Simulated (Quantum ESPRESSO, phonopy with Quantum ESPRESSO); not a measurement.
# CaO (Lime): two roads to the force constants, part 3 of 4

Do displaced supercells give the phonons of CaO (Lime) that linear response gives?

Quantum ESPRESSO 7.5; DFT LDA, scalar-relativistic, plane waves, PseudoDojo norm-conserving pseudopotentials.

So far, highest frequency (cm⁻¹): step 7 (dispersion) 571. The relaxed cell has a = 4.704 Å (conventional setting).

### 8. Density of states

Sums over the zone need many more wavevectors than were solved, so the interpolation is sampled on a dense mesh.

Input file matdyn.in:

```
 &input
    asr='simple',
    flfrc='x.fc',
    dos=.true.,
    fldos='x.dos',
    nk1=17,
    nk2=17,
    nk3=17,
    deltaE=1.0,
 /
```

Started as:

```sh
$ matdyn.x -in matdyn.in > matdyn.out
```

The program printed:

```text
[banner, memory and clock lines left out]
Program MATDYN v.7.5

 mass for atomic type   1 not given; uses mass from file x.fc
 mass for atomic type   2 not given; uses mass from file x.fc
```

Run time: 7.1 s. Hardware: 1 thread of Arm Neoverse V1, shared host.

Read from the output:

```
share of modes beyond 3i cm⁻¹ on the dense interpolated mesh : 0
zero-point energy per atom                                   : 55.88 meV
heat capacity at 300 K                                       : 20.84 J/(mol atoms K)
vibrational entropy at 300 K                                 : 19.38 J/(mol atoms K)
```

The phonon density of states has structure finer than the step of the table below, so its rows give means over 20 cm⁻¹, whole bins alone (the curve runs from 0 to 570 cm⁻¹). Peaks (cm⁻¹: height): total 192.0: 0.0334, 318.0: 0.0987; Ca 192.0: 0.0317, 306.0: 0.0280, 321.0: 0.0182; O 318.0: 0.0806.

Tetrahedra. The phonon density of states by wavenumber; means over each step; values in 1/cm⁻¹/cell:

```tsv
wavenumber (cm⁻¹)	total	Ca	O
20	2.3e-5	1.7e-5	5.3e-6
40	1.6e-4	1.1e-4	4.3e-5
60	4.4e-4	3.3e-4	1.2e-4
80	9.1e-4	6.8e-4	2.3e-4
100	0.00161	0.00124	3.7e-4
120	0.00267	0.00212	5.5e-4
140	0.00447	0.00369	7.7e-4
160	0.00787	0.00684	0.00104
180	0.0177	0.0163	0.00136
200	0.0311	0.0289	0.00219
220	0.0172	0.0159	0.00134
240	0.0118	0.0108	9.7e-4
260	0.0104	0.00951	9.1e-4
280	0.00664	0.00552	0.00112
300	0.0337	0.0173	0.0164
320	0.0641	0.0147	0.0494
340	0.0246	0.00545	0.0192
360	0.0139	0.00364	0.0102
380	0.00510	7.4e-4	0.00436
400	0.00687	3.0e-4	0.00657
420	0.00600	4.1e-4	0.00558
440	0.00608	5.7e-4	0.00551
460	0.00630	7.3e-4	0.00557
480	0.00646	9.0e-4	0.00557
500	0.00508	9.8e-4	0.00410
520	0.00398	9.2e-4	0.00306
540	0.00303	7.8e-4	0.00225
560	0.00167	4.6e-4	0.00121
```

Harmonic thermodynamic functions per atom, summed over the density of states scaled to three modes an atom; melting is ignored. Thermodynamic functions:

```tsv
T (K)	F_vib (meV/atom)	S (J/mol-atom/K)	C_V (J/mol-atom/K)
0	55.88	0	0
50	55.85	0.345	1.284
100	55.09	3.017	7.545
200	47.56	11.63	17.07
300	31.35	19.38	20.84
400	7.91	25.63	22.49
500	-21.39	30.75	23.33
600	-55.55	35.05	23.8
700	-93.84	38.74	24.1
800	-135.7	41.97	24.29
900	-180.7	44.84	24.43
1000	-228.6	47.42	24.52
```

At 300 K the heat capacity has reached 84 % of the Dulong-Petit value.

### 9. Zone-centre analysis

A rigid shift of the crystal must cost nothing, but grids and finite bases break this; the acoustic sum rule is imposed before the matrix is diagonalised again. With Born charges the intensities follow, and the static dielectric tensor.

Input file dynmat.in:

```
 &input
    fildyn='x.dyn1',
    asr='simple',
    fileig='dynmat.eig',
    lperm=.true.,
 /
```

Started as:

```sh
$ dynmat.x -in dynmat.in > dynmat.out
```

The program printed:

```text
[banner, memory and clock lines left out]
Program DYNMAT v.7.5

     Reading Dynamical Matrix from file x.dyn1
     ...Force constants read
     ...epsilon and Z* read
     A direction for q was not specified:TO-LO splitting will be absent

     Polarizability (A^3 units)
     multiply by 0.511132 for Clausius-Mossotti correction
         5.942178    0.000000   -0.000000
         0.000000    5.942178    0.000000
        -0.000000   -0.000000    5.942178

     IR activities are in (D/A)^2/amu units

# mode   [cm-1]    [THz]      IR
    1     -0.00   -0.0000    0.0000
    2      0.00    0.0000    0.0000
    3      0.00    0.0000    0.0000
    4    290.90    8.7211   11.4153
    5    290.90    8.7211   11.4153
    6    290.90    8.7211   11.4153

Electronic dielectric permittivity tensor (relative, adimensional)
         3.869322    0.000000   -0.000000
         0.000000    3.869322    0.000000
        -0.000000   -0.000000    3.869322

 ... with zone-center polar mode contributions
        14.924459   -0.000000   -0.000000
        -0.000000   14.924459   -0.000000
        -0.000000   -0.000000   14.924459
```

Wall time 0.47 s (1 thread).

This step gave:

```
mean static dielectric constant : 14.92
```

Unit eigenvectors of the mass-weighted matrix after the sum rule; no LO-TO term. Modes at Γ, with each element's share of the kinetic energy:

```tsv
mode	frequency (cm⁻¹)	symmetry	Ca %	O %
1	0.0	acoustic	71	29
2	0.0	acoustic	71	29
3	0.0	acoustic	71	29
4	290.9	T1u	29	71
5	290.9	T1u	29	71
6	290.9	T1u	29	71
```

Displacements in mode 5 (290.9 cm⁻¹), the largest set to 1:
```
Ca1  0.00  0.04 -0.40
O2   0.00 -0.10  1.00
```

Degenerate modes summed, no LO-TO term. Lines of the infrared spectrum (strongest = 100):

```tsv
position (cm⁻¹)	lines merged	label	IR intensity, relative
291	3	T1u	100
```

Static dielectric tensor (ions relaxed, fixed cell):

```
14.92  0.00  0.00
 0.00 14.92  0.00
 0.00  0.00 14.92
```

The rule moves no optical mode by more than 0.1 cm⁻¹.

### 10. Sum rules set otherwise: a sum rule for molecules or wires on a crystal

This rule also removes rotations, which suits molecules and not a crystal; it is tried to see the harm.

Input file dynmat.in:

```
 &input
    fildyn='x.dyn1',
    asr='zero-dim',
    fileig='dynmat.eig',
    lperm=.true.,
 /
```

Started as:

```sh
$ dynmat.x -in dynmat.in > dynmat.out
```

The program printed:

```text
[banner, memory and clock lines left out]
Program DYNMAT v.7.5

     Reading Dynamical Matrix from file x.dyn1
     ...Force constants read
     ...epsilon and Z* read
     Acoustic Sum Rule: || Z*(ASR) - Z*(orig)|| =    4.757144E+00
     Acoustic Sum Rule: ||dyn(ASR) - dyn(orig)||=    2.071478E-01
     A direction for q was not specified:TO-LO splitting will be absent

     Polarizability (A^3 units)
     multiply by 0.511132 for Clausius-Mossotti correction
         5.942178    0.000000   -0.000000
         0.000000    5.942178    0.000000
        -0.000000   -0.000000    5.942178

     IR activities are in (D/A)^2/amu units

# mode   [cm-1]    [THz]      IR
    1     -0.00   -0.0000    0.0000
    2     -0.00   -0.0000    0.0000
    3      0.00    0.0000    0.0000
    4      0.00    0.0000    0.0000
    5      0.00    0.0000    0.0000
    6    290.90    8.7211   11.4153

Electronic dielectric permittivity tensor (relative, adimensional)
         3.869322    0.000000   -0.000000
         0.000000    3.869322    0.000000
        -0.000000   -0.000000    3.869322

 ... with zone-center polar mode contributions
         7.554370   -3.685048   -3.685048
        -3.685048    7.554370    3.685048
        -3.685048    3.685048    7.554370
```

Wall time 0.46 s (1 thread).

The run ended normally, but on settings that are not sound.

The fault: a sum rule for molecules or wires on a crystal; 2 optical modes are projected out to zero frequency, as if they were rotations, and the static dielectric tensor is spoilt.

For a crystal the rule has to be 'simple' or 'crystal'.

Zone-centre frequencies as printed; negative means imaginary. Modes:

```tsv
mode	frequency (cm⁻¹)
1	0
2	0
3	0
4	0
5	0
6	290.9
```

### 11. Sum rules set otherwise (asr crystal)

The rule can be imposed in more than one way; the choices should agree where the raw error is small.

Input file dynmat.in:

```
 &input
    fildyn='x.dyn1',
    asr='crystal',
    fileig='dynmat.eig',
    lperm=.true.,
 /
```

Started as:

```sh
$ dynmat.x -in dynmat.in > dynmat.out
```

The program printed:

```text
[banners, grids, parts of the stress and lines that vanish by symmetry left out]
[banner, memory and clock lines left out]
Program DYNMAT v.7.5

     Reading Dynamical Matrix from file x.dyn1
     ...Force constants read
     ...epsilon and Z* read
     Acoustic Sum Rule: || Z*(ASR) - Z*(orig)|| =    1.130601E-04
     Acoustic Sum Rule: ||dyn(ASR) - dyn(orig)||=    1.749286E-07
     A direction for q was not specified:TO-LO splitting will be absent

     Polarizability (A^3 units)
     multiply by 0.511132 for Clausius-Mossotti correction
         5.942178    0.000000   -0.000000
         0.000000    5.942178    0.000000
[...]
IR activities are in (D/A)^2/amu units

# mode   [cm-1]    [THz]      IR
    1     -0.00   -0.0000    0.0000
    2     -0.00   -0.0000    0.0000
    3      0.00    0.0000    0.0000
    4    290.90    8.7211   11.4153
    5    290.90    8.7211   11.4153
    6    290.90    8.7211   11.4153

Electronic dielectric permittivity tensor (relative, adimensional)
[...]
... with zone-center polar mode contributions
[...]
-0.000000   14.924467   -0.000000
        -0.000000   -0.000000   14.924467
```

Wall time 0.46 s (1 thread).

Zone-centre frequencies as printed; negative means imaginary. Modes:

```tsv
mode	frequency (cm⁻¹)
1	0
2	0
3	0
4	290.9
5	290.9
6	290.9
```

Against the first rule no mode moves by more than 0.1 cm⁻¹.

### 12. The LO-TO splitting (1 0 0)

A longitudinal polar mode sets up a macroscopic field that stiffens it; the term hangs on the direction from which q goes to zero.

Input file dynmat.in:

```
 &input
    fildyn='x.dyn1',
    asr='simple',
    fileig='dynmat.eig',
    q(1)=1.0,
    q(2)=0.0,
    q(3)=0.0,
 /
```

Started as:

```sh
$ dynmat.x -in dynmat.in > dynmat.out
```

The program printed:

```text
[banner, memory and clock lines left out]
Program DYNMAT v.7.5

     Reading Dynamical Matrix from file x.dyn1
     ...Force constants read
     ...epsilon and Z* read

     Polarizability (A^3 units)
     multiply by 0.511132 for Clausius-Mossotti correction
         5.942178    0.000000   -0.000000
         0.000000    5.942178    0.000000
        -0.000000   -0.000000    5.942178

     IR activities are in (D/A)^2/amu units

# mode   [cm-1]    [THz]      IR
    1     -0.00   -0.0000    0.0000
    2      0.00    0.0000    0.0000
    3      0.00    0.0000    0.0000
    4    290.90    8.7211   11.4153
    5    290.90    8.7211   11.4153
    6    571.32   17.1278   11.4153
```

Run time: 0.45 s. Hardware: 1 thread.

Numbers from this step:

```
highest mode moved by the LO-TO term : 571.3 cm⁻¹
```

Zone-centre frequencies as printed; negative means imaginary. Modes:

```tsv
mode	frequency (cm⁻¹)
1	0
2	0
3	0
4	290.9
5	290.9
6	571.3
```

The field moves one mode, from 291 to 571 cm⁻¹; the others stay.

### 13. The dispersion under another sum rule (asr no)

The sum rule corrects the force constants themselves, so it can shift branches at any wavevector, low ones most.

Input file matdyn.in:

```
 &input
    asr='no',
    flfrc='x.fc',
    flfrq='x.freq',
    flvec='x.modes',
    q_in_band_form=.true.,
    q_in_cryst_coord=.true.,
 /
8
  0.0000000   0.0000000   0.0000000   8  ! GAMMA
  0.0000000   0.5000000   0.5000000   8  ! X
  0.0000000   0.6250000   0.3750000   1  ! U
 -0.3750000   0.3750000   0.0000000   8  ! K
  0.0000000   0.0000000   0.0000000   8  ! GAMMA
  0.0000000   0.5000000   0.0000000   8  ! L
 -0.2500000   0.5000000   0.2500000   8  ! W
  0.0000000   0.5000000   0.5000000   1  ! X
```

Started as:

```sh
$ matdyn.x -in matdyn.in > matdyn.out
```

The program printed:

```text
[banner, memory and clock lines left out]
Program MATDYN v.7.5

 mass for atomic type   1 not given; uses mass from file x.fc
 mass for atomic type   2 not given; uses mass from file x.fc
```

Wall time 0.48 s (1 thread).

Read from the output:

| Item | Value |
| --- | --- |
| lowest frequency on the path | -0.2171 cm⁻¹ |

At the labelled points the branches move by no more than 0.3 cm⁻¹.

### 14. Displaced cells

Forces on all atoms of a supercell with one atom moved give a row of the force constants; symmetry keeps the number of cells small.

phonopy's generate_displacements, with the cell and distance of the script printed below, gave the displaced supercells; each was written as a pw.x input.

Input file disp-001.in:

```
 &control
    calculation='scf',
    prefix='x',
    outdir='./tmp',
    pseudo_dir='./pseudo',
    tprnfor=.true.,
 /
 &system
    ibrav=0,
    nat=16,
    ntyp=2,
    ecutwfc=84.0,
    occupations='fixed',
    nbnd=66,
 /
 &electrons
    conv_thr=1.0d-10,
    mixing_beta=0.7,
    electron_maxstep=100,
 /
ATOMIC_SPECIES
 Ca     40.0780  Ca.upf
 O      15.9990  O.upf
CELL_PARAMETERS angstrom
    -4.704123890    0.000000000    4.704123890
     0.000000000    4.704123890    4.704123890
    -4.704123890    4.704123890    0.000000000
ATOMIC_POSITIONS crystal
 Ca     0.004509491   0.000000000   0.000000000
 Ca     0.500000000   0.000000000   0.000000000
 Ca     0.000000000   0.500000000   0.000000000
 Ca     0.500000000   0.500000000   0.000000000
 Ca     0.000000000   0.000000000   0.500000000
 Ca     0.500000000   0.000000000   0.500000000
 Ca     0.000000000   0.500000000   0.500000000
 Ca     0.500000000   0.500000000   0.500000000
 O      0.250000000   0.250000000   0.250000000
 O      0.750000000   0.250000000   0.250000000
 O      0.250000000   0.750000000   0.250000000
 O      0.750000000   0.750000000   0.250000000
 O      0.250000000   0.250000000   0.750000000
 O      0.750000000   0.250000000   0.750000000
 O      0.250000000   0.750000000   0.750000000
 O      0.750000000   0.750000000   0.750000000
K_POINTS automatic
 4 4 4 0 0 0
```

Started as:

```sh
$ OMP_NUM_THREADS=1 pw.x -in disp-001.in > disp-001.out
```

The program printed:

```text
[banners, grids, parts of the stress and lines that vanish by symmetry left out]
[banner, memory and clock lines left out]
Program PWSCF v.7.5

[...]
kinetic-energy cutoff     =      84.0000  Ry
     charge density cutoff     =     336.0000  Ry
     scf convergence threshold =      1.0E-10
[...]
Exchange-correlation= SLA  PW   NOGX NOGC
                           (   1   4   0   0   0   0   0)
[...]
4 Sym. Ops. (no inversion) found
[...]
number of k points=    18
[...]
End of self-consistent calculation
[...]
highest occupied, lowest unoccupied level (ev):     8.1267   11.5806
!    total energy              =    -885.33796812 Ry
[...]
convergence has been achieved in  16 iterations
[...]
atom    1 type  1   force =     0.00793044   -0.00000000   -0.00793044
     atom    2 type  1   force =    -0.00343049   -0.00000000    0.00343049
     atom    3 type  1   force =     0.00033150    0.00225712    0.00117164
     atom    4 type  1   force =    -0.00117164   -0.00225712   -0.00033150
     atom    5 type  1   force =    -0.00117164    0.00225712   -0.00033150
     atom    6 type  1   force =     0.00033150   -0.00225712    0.00117164
     atom    7 type  1   force =     0.00108526    0.00000000   -0.00108526
     atom    8 type  1   force =    -0.00096405    0.00000000    0.00096405
     atom    9 type  2   force =     0.00018215   -0.00001266   -0.00018215
     atom   10 type  2   force =    -0.00050655   -0.00000272    0.00050655
     atom   11 type  2   force =    -0.00077608    0.00000000    0.00050706
     atom   12 type  2   force =    -0.00050307    0.00000000    0.00050584
     atom   13 type  2   force =    -0.00050706    0.00000000    0.00077608
     atom   14 type  2   force =    -0.00050584    0.00000000    0.00050307
     atom   15 type  2   force =    -0.00050655    0.00000272    0.00050655
     atom   16 type  2   force =     0.00018215    0.00001266   -0.00018215
     Total force =     0.013555     Total SCF correction =     0.000005

     XML data file, charge density, pseudopotentials, collected wavefunctions
```

Run time: 19 min. Hardware: 1 thread.

### 15. Forces on displaced supercells

disp-002.in, as its differences from disp-001.in of step 14:

```diff
@@ -28,3 +28,3 @@
 ATOMIC_POSITIONS crystal
- Ca     0.004509491   0.000000000   0.000000000
+ Ca     0.000000000   0.000000000   0.000000000
  Ca     0.500000000   0.000000000   0.000000000
@@ -36,3 +36,3 @@
  Ca     0.500000000   0.500000000   0.500000000
- O      0.250000000   0.250000000   0.250000000
+ O      0.254509491   0.250000000   0.250000000
  O      0.750000000   0.250000000   0.250000000
```

Started as:

```sh
$ OMP_NUM_THREADS=1 pw.x -in disp-002.in > disp-002.out
```

The program printed:

```text
[banners, grids, parts of the stress and lines that vanish by symmetry left out]
[banner, memory and clock lines left out]
Program PWSCF v.7.5

[...]
kinetic-energy cutoff     =      84.0000  Ry
     charge density cutoff     =     336.0000  Ry
     scf convergence threshold =      1.0E-10
[...]
Exchange-correlation= SLA  PW   NOGX NOGC
                           (   1   4   0   0   0   0   0)
[...]
4 Sym. Ops. (no inversion) found ( 2 have fractional translation)
[...]
number of k points=    18
[...]
c_bands:  1 eigenvalues not converged
[...]
End of self-consistent calculation
[...]
highest occupied, lowest unoccupied level (ev):     8.1263   11.5808
!    total energy              =    -885.33804561 Ry
[...]
convergence has been achieved in  15 iterations
[...]
atom    1 type  1   force =     0.00018190    0.00001000   -0.00018190
     atom    2 type  1   force =    -0.00050641   -0.00000458    0.00050641
     atom    3 type  1   force =    -0.00051161    0.00000000    0.00050553
     atom    4 type  1   force =    -0.00050510   -0.00000000    0.00076827
     atom    5 type  1   force =    -0.00050553   -0.00000000    0.00051161
     atom    6 type  1   force =    -0.00076827    0.00000000    0.00050510
     atom    7 type  1   force =    -0.00050641    0.00000458    0.00050641
     atom    8 type  1   force =     0.00018190   -0.00001000   -0.00018190
     atom    9 type  2   force =     0.00599757   -0.00000000   -0.00599757
     atom   10 type  2   force =    -0.00161844   -0.00000000    0.00161844
     atom   11 type  2   force =     0.00019862    0.00106938    0.00054838
     atom   12 type  2   force =    -0.00054838   -0.00106938   -0.00019862
     atom   13 type  2   force =    -0.00054838    0.00106938   -0.00019862
     atom   14 type  2   force =     0.00019862   -0.00106938    0.00054838
     atom   15 type  2   force =     0.00052101   -0.00000000   -0.00052101
     atom   16 type  2   force =    -0.00126111    0.00000000    0.00126111
     Total force =     0.009525     Total SCF correction =     0.000005

     XML data file, charge density, pseudopotentials, collected wavefunctions
```

Elapsed: 19 min, on 1 thread.

(Part 3 of 4 ends here.)

[Host names and launcher messages were left out of these logs when they were recorded.]

[Logs are printed without paths, hosts, clocks, repeated set-up lines and the standing remarks that a program may print on its own settings, such as how far it seeks lower states.]

[Hosts, paths, dates, database ids (printed as entryN), source tags and the programs' standing remarks are cut or masked in the printed files.]
